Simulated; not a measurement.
# Void in Rb2H4Pd (98 atoms): a short ab initio trajectory, part 2 of 2

Aim: follow void in Rb2H4Pd (98 atoms) for a short time with forces from DFT, then look at structure and electrons in the last frame.

Kohn-Sham DFT, PBE, PAW (set soft_2), plane waves.

The cell: 28 Rb, 56 H and 14 Pd. Only the Γ point is sampled, in a cell whose shortest periodic width is 12 Å.

So far. Step 3 (Dynamics started at 300 K): Over the second half of 14 fs the temperature averages 245 K with swings of 5 K r.m.s. The conserved energy stays within 0.021 meV/atom, peak to peak. From first frame to last H has the largest mean square displacement, 0.056 Å² at the end; the farthest move is 0.50 Å. The mean temperature of 245 K lies well off the 300 K of the input, so the thermostat hasn't yet brought the run to equilibrium. The run spans 0.01 ps, too short for its means to be equilibrium values.

## Step 5: Single point at the last frame

The last frame is solved once more, with the analyses that the dynamics left out.

input.yaml reads:

```yaml
crystal:
  lattice:
    - [11.654, 0.0, 0.0]
    - [0.0, 11.654, 0.0]
    - [0.0, 0.0, 16.99]
  atoms:
    - { symbol: Rb, position: [0.00193, 0.2475, 0.12862] }
    - { symbol: Rb, position: [0.00473, 0.25179, 0.37305] }
    - { symbol: Rb, position: [0.25152, 0.99699, 0.12478] }
    - { symbol: Rb, position: [0.2462, 0.99882, 0.37123], spin: 0.6 }
    [... 88 atom lines left out ...]
    - { symbol: H, position: [0.90155, 0.91266, 0.49586] }
    - { symbol: H, position: [0.66256, 0.85179, 0.7574] }
    - { symbol: H, position: [0.84818, 0.63916, 0.7501] }
    - { symbol: H, position: [0.74066, 0.73521, 0.84785] }
    - { symbol: H, position: [0.5145, 0.50828, 0.90162] }
    - { symbol: Pd, position: [0.75403, 0.74836, 0.75041], spin: 0.6 }
magnetization:
  spin_polarized: true
kpoints:
  mp_grid: { grid: [1, 1, 1] }
hamiltonian:
  xc: pbe
scf:
  occupations: { method: fermi_dirac, width: 0.025 }
  lower_state_search: "off"
output:
  forces: true
  stress: true
  populations: true
  dos:
    method: { smearing: { sigma: 0.15 } }
    de: 0.1
    projected: { site_lists: { H: [H], Pd: [Pd], Rb: [Rb] } }
  eigenvalues: true
  write_density: true
  write_potential: true
  volumetric_format: npy
```

Run with:

```bash
dft run input.yaml --threads 4 --pin off --max-ram 8192MiB --backend cpu --events-out ev --progress --plain --runs-dir out
```

The job ended after 2 min (4 threads of Arm Neoverse V2, shared host; peak memory 4.6 GiB; 8.1 min of CPU time).

The program notes that the exchange-correlation potential is rough where the density is thin.

Read from the output:

```
free energy                             : -190010.1655 eV
free energy per atom                    : -1938.8792 eV/atom
SCF cycles                              : 33
pressure                                : 0.7315 GPa
r.m.s. force component                  : 0.3441 eV/Å
longest force                           : 1.5 eV/Å
Fermi energy                            : 3.235 eV
levels partly filled by over 2 per cent : 2
absolute moment                         : 2.077 μB
spilling of the projection              : 0.006005
```

Neighbours are counted within 3.64 Å (H-Rb), 2.17 Å (H-Pd), the cutoffs taken from the dynamics.

Length of the force by element and coordination:

```tsv
element	coordination	atoms	mean length of the force (eV/Å)	spread	least	most
H	all	56	0.518	0.265	0.0695	1.23
H	3	3	0.420	0.130	0.235	0.515
H	4	14	0.488	0.277	0.0695	1.01
H	5	39	0.537	0.266	0.104	1.23
Pd	all	14	0.884	0.402	0.296	1.50
Pd	3	3	1.04	0.332	0.745	1.50
Pd	4	11	0.843	0.409	0.296	1.48
Rb	all	28	0.278	0.129	0.0311	0.545
Rb	5	1	0.350	0	0.350	0.350
Rb	6	5	0.385	0.0887	0.3	0.542
Rb	7	4	0.298	0.0963	0.174	0.435
Rb	8	18	0.239	0.130	0.0311	0.545
```

Löwdin charges by element and coordination (they lack the spilled electrons, 0.034 e an atom on average):

```tsv
element	coordination	atoms	mean charge (e)	spread	least	most
H	all	56	-0.445	0.0482	-0.556	-0.281
H	3	3	-0.422	0.0649	-0.512	-0.361
H	4	14	-0.452	0.0473	-0.556	-0.331
H	5	39	-0.444	0.0464	-0.507	-0.281
Pd	all	14	0.666	0.009	0.646	0.682
Pd	3	3	0.665	0.0151	0.646	0.682
Pd	4	11	0.667	0.0064	0.655	0.677
Rb	all	28	0.676	0.0216	0.612	0.712
Rb	5	1	0.666	0	0.666	0.666
Rb	6	5	0.674	0.0434	0.612	0.712
Rb	7	4	0.676	0.0186	0.649	0.695
Rb	8	18	0.677	0.011	0.649	0.692
```

Magnetic moments by element and coordination:

```tsv
element	coordination	atoms	mean moment (μB)	spread	least	most
H	all	56	-0.0078	0.0486	-0.263	0.0419
H	3	3	-0.0937	0.112	-0.251	3.0e-4
H	4	14	-0.0182	0.068	-0.263	0.003
H	5	39	0.0026	0.008	-7.0e-4	0.0419
Pd	all	14	0.01	0.0209	-4.0e-4	0.0737
Pd	3	3	0.0459	0.0196	0.0316	0.0737
Pd	4	11	2.0e-4	4.0e-4	-4.0e-4	0.0011
Rb	all	28	3.0e-4	0.0027	-0.0085	0.0059
Rb	5	1	0.0046	0	0.0046	0.0046
Rb	6	5	-7.0e-4	0.005	-0.0085	0.0059
Rb	7	4	-0.0013	0.002	-0.0043	0.0011
Rb	8	18	8.0e-4	0.001	0	0.0031
```

States in the cell by windows of 1 eV, zero at the Fermi level; the larger projections on atomic orbitals stand beside the total:

```tsv
from (eV)	to (eV)	total up	total down	Pd d	H s	Rb s	Rb p
-18	-13	0.0	0.0	0.0	0.0	0.0	0.0
-13	-12	0.9	0.9	0.0	0.0	0.0	1.8
-12	-11	61.2	61.2	0.2	1.4	0.5	120.3
-11	-10	21.8	21.9	0.1	0.3	0.1	43.2
-10	-6	0.0	0.0	0.0	0.0	0.0	0.0
-6	-5	21.1	20.5	19.0	19.1	1.8	0.7
-5	-4	6.9	7.5	6.4	6.9	0.4	0.3
-4	-3	2.3	2.6	2.6	2.0	0.3	0.1
-3	-2	47.4	47.2	60.7	28.5	3.7	0.7
-2	-1	31.8	31.6	40.7	18.4	2.3	0.5
-1	0	2.1	2.5	0.9	2.9	0.4	0.0
0	1	3.3	3.0	1.2	3.2	0.9	0.0
1	2	5.6	5.5	0.7	2.3	4.8	0.1
2	3	17.8	17.8	2.7	8.9	8.3	0.1
3	4	12.9	12.8	1.0	3.4	4.2	0.0
4	5	25.7	25.9	0.5	2.1	6.9	0.0
```

The stored curve holds about 392 of the 560 electrons; the rest, give or take the few that broadening carries across the Fermi level, lie in deeper levels below its range.

The levels nearest the highest filled one (over half full), pooled over k-points and spins:

```tsv
level less the highest filled one (eV)	occupation
-1.05	1
-1.05	1
-0.732	1
-0.327	1
-0.224	1
0	0.838
0.0824	0.161
0.260	0
0.264	0
0.329	0
0.596	0
0.784	0
```

Spin density in the bc plane at fractional x = 0.520, through the centre, with atoms of Rb and H and Pd within 0.45 Å of it.

Values in e/Å³, 13 rows by 16 columns, each cell a mean:
```
 0.00  0.00  0.00  0.00  0.00  0.00  0.00  0.00  0.00  0.00  0.00  0.00  0.00  0.00  0.00  0.00
 0.00  0.00  0.00  0.00  0.00  0.00  0.00  0.00  0.00  0.00  0.00  0.00  0.00  0.00  0.00  0.00
 0.00  0.00  0.00  0.00  0.00  0.00  0.00  0.00  0.00  0.00  0.00  0.00  0.00  0.00  0.00  0.00
 0.00  0.00  0.00  0.00  0.00  0.00  0.00  0.00  0.00  0.00  0.00  0.00  0.00  0.00  0.00  0.00
 0.00  0.00  0.00  0.00  0.00  0.00  0.00  0.00  0.00  0.00  0.00  0.00  0.00  0.00  0.00 -0.01
 0.00  0.00  0.00  0.00  0.00  0.00  0.00  0.00  0.00  0.00  0.00  0.00  0.00  0.00  0.00  0.00
 0.00 -0.02 -0.02 -0.01  0.00  0.00  0.00  0.00  0.00  0.00  0.00  0.00  0.00  0.00  0.00  0.00
-0.12 -0.06  0.00  0.00  0.00  0.00  0.00  0.00  0.00  0.00  0.00  0.00  0.00  0.00  0.00 -0.02
-0.05 -0.03 -0.01  0.00  0.00  0.00  0.00  0.00  0.00  0.00  0.00  0.00  0.00  0.00  0.00 -0.01
 0.00  0.00  0.00  0.00  0.00  0.00  0.00  0.00  0.00  0.00  0.00  0.00  0.00  0.00  0.00  0.00
 0.00  0.00  0.00  0.00  0.00  0.00  0.00  0.00  0.00  0.00  0.00  0.00  0.00  0.00  0.00  0.00
 0.00  0.00  0.00  0.00  0.00  0.00  0.00  0.00  0.00  0.00  0.00  0.00  0.00  0.00  0.00  0.00
 0.00  0.00  0.00  0.00  0.00  0.00  0.00  0.00  0.00  0.00  0.00  0.00  0.00  0.00  0.00  0.00
```
Columns run along b (11.7 Å), rows up along c (17.0 Å). Atoms in or near the plane, at fractional coordinates: Rb at (0.25, 0.13), Rb at (0.25, 0.38), H at (0.00, 0.10), H at (0.04, 0.40), Pd at (0.01, 0.00), Rb at (0.25, 0.62), Rb at (0.25, 0.88), H at (0.01, 0.91), Rb at (0.75, 0.13), H at (0.49, 0.10), Pd at (0.50, 0.00), Rb at (0.75, 0.87), H at (0.51, 0.90).

Valence density in the bc plane at fractional x = 0.520, through the centre, with atoms of Rb and H and Pd within 0.45 Å of it. It is the smooth field of the valence electrons, not physical close to the nuclei.

Values in units of 1e0 e/Å³, 13 rows by 16 columns, each cell a mean:
```
3.2 0.5 0.1 0.2 0.3 0.1 0.2 2.7 3.5 0.4 0.1 0.2 0.2 0.1 0.2 1.8
0.5 0.1 0.3 1.6 1.8 0.5 0.1 0.3 0.5 0.1 0.3 1.6 1.8 0.6 0.1 0.2
0.0 0.0 0.0 0.3 0.4 0.1 0.0 0.0 0.0 0.0 0.0 0.3 0.4 0.1 0.0 0.0
0.0 0.0 0.0 0.1 0.1 0.0 0.0 0.0 0.0 0.0 0.0 0.0 0.0 0.0 0.0 0.0
0.2 0.1 0.2 1.3 1.5 0.5 0.0 0.0 0.0 0.0 0.0 0.0 0.0 0.0 0.0 0.2
0.1 0.1 0.1 0.7 0.9 0.2 0.0 0.0 0.0 0.0 0.0 0.0 0.0 0.0 0.0 0.1
0.1 0.1 0.1 0.0 0.0 0.0 0.0 0.0 0.0 0.0 0.0 0.0 0.0 0.0 0.0 0.0
0.4 0.3 0.2 1.0 1.2 0.4 0.0 0.0 0.0 0.0 0.0 0.0 0.0 0.0 0.0 0.1
0.1 0.1 0.2 1.1 1.3 0.4 0.0 0.0 0.0 0.0 0.0 0.0 0.0 0.0 0.0 0.0
0.0 0.0 0.0 0.0 0.0 0.0 0.0 0.0 0.0 0.0 0.0 0.0 0.0 0.0 0.0 0.0
0.0 0.0 0.1 0.6 0.7 0.2 0.0 0.0 0.0 0.0 0.1 0.6 0.7 0.1 0.0 0.0
0.5 0.1 0.2 1.5 1.6 0.5 0.1 0.4 0.4 0.1 0.3 1.5 1.6 0.4 0.1 0.4
5.1 0.8 0.1 0.1 0.1 0.1 0.3 3.4 4.3 0.5 0.1 0.1 0.1 0.1 0.2 3.0
```
Columns run along b (11.7 Å), rows up along c (17.0 Å). Atoms in or near the plane, at fractional coordinates: Rb at (0.25, 0.13), Rb at (0.25, 0.38), H at (0.00, 0.10), H at (0.04, 0.40), Pd at (0.01, 0.00), Rb at (0.25, 0.62), Rb at (0.25, 0.88), H at (0.01, 0.91), Rb at (0.75, 0.13), H at (0.49, 0.10), Pd at (0.50, 0.00), Rb at (0.75, 0.87), H at (0.51, 0.90).

Mean Löwdin charges: H -0.44, Pd +0.67, Rb +0.68 e (they miss 0.60 % of the electrons, so they add up to more than the cell's charge). The cell holds a total moment of -2.9e-4 μB. Within 0.4 eV of the Fermi level the largest share is H s (64 % of the projected weight).

Local excerpt of 13 atoms (numbers count through the whole input) about Pd98, which bears the longest force; x, y, z are measured from there.

```tsv
atom	x	y	z	distance (Å)	bonds	Löwdin charge (e)	moment (μB)	Fx	Fy	Fz (eV/Å)
Pd98	0.00	0.00	0.00	0.00	3	0.67	0.03	0.17	-0.55	1.39
H94	-1.07	1.21	0.12	1.61	4	-0.45	0.00	-0.28	0.31	-0.07
H96	-0.16	-0.15	1.66	1.67	5	-0.29	0.02	0.25	0.32	-1.16
H95	1.10	-1.27	-0.01	1.68	4	-0.49	0.00	0.03	0.16	-0.09
Rb42	2.85	0.08	-2.14	3.57	6	0.61	0.01	-0.21	-0.19	0.11
Rb43	2.89	-0.04	2.11	3.57	8	0.69	0.00	-0.12	-0.02	-0.03
Rb92	-0.04	-2.89	2.11	3.58	8	0.68	0.00	0.07	-0.30	-0.17
Rb91	-2.96	0.04	2.10	3.63	8	0.68	0.00	-0.11	0.05	-0.23
Rb71	-0.03	2.95	2.16	3.66	8	0.68	0.00	-0.09	0.05	-0.05
Rb70	-0.05	2.97	-2.14	3.66	7	0.65	0.00	-0.43	0.06	0.00
H75	0.92	4.56	0.10	4.65	5	-0.47	0.00	0.86	-0.85	-0.21
H97	-2.79	-2.80	2.57	4.71	5	-0.45	0.00	-0.29	-0.07	0.00
H49	2.79	-2.85	-2.56	4.74	4	-0.47	0.00	0.14	-0.17	-0.09
```

The column of bonds counts only the pairs H-Rb within 3.64 Å, H-Pd within 2.17 Å; other neighbours, such as metal atoms beside each other in a compound, aren't counted, and periodic images can show an atom twice.

## Step 6: Results

```json
{
  "mean temperature, second half": "245.5 K",
  "temperature swing, second half": "4.75 K",
  "slope of the conserved energy against time, by least squares": "-0.1301 meV/atom/ps",
  "free energy per atom": "-1938.8792 eV/atom",
  "density": "2.835 g/cm³",
  "pressure": "0.7315 GPa",
  "r.m.s. force component": "0.3441 eV/Å",
  "wall time of the 3 DFT runs": "26 min"
}
```

What this shows: Over the second half of 14 fs the temperature averages 245 K with swings of 5 K r.m.s. The conserved energy stays within 0.021 meV/atom, peak to peak. The mean temperature of 245 K lies well off the 300 K of the input, so the thermostat hasn't yet brought the run to equilibrium. The run spans 0.01 ps, too short for its means to be equilibrium values. Counting bonds as in the table, 70 % of H atoms have 5, 79 % of Pd atoms have 4 and 64 % of Rb atoms have 8 bonded neighbours. 2 levels are partly filled, by over 2 % (at Γ alone): no clear gap opens at this level. The cell holds a total moment of -2.9e-4 μB.

Caveats: In the spin-polarised runs the search for a state of lower energy was switched off. The run was spin polarised, started with 13 parallel moments, ending at 0.0 μB in the cell; that starting order needn't be the real material's, and it bears on forces, charges and levels. The pressure of a single frame lacks the kinetic term, about 0.14 GPa here.

[Logs are printed without paths, hosts, clocks, repeated set-up lines and the standing remarks that a program may print on its own settings, such as how far it seeks lower states.]

[Hosts, paths, dates, database ids (printed as entryN), source tags and the programs' standing remarks are cut or masked in the printed files.]
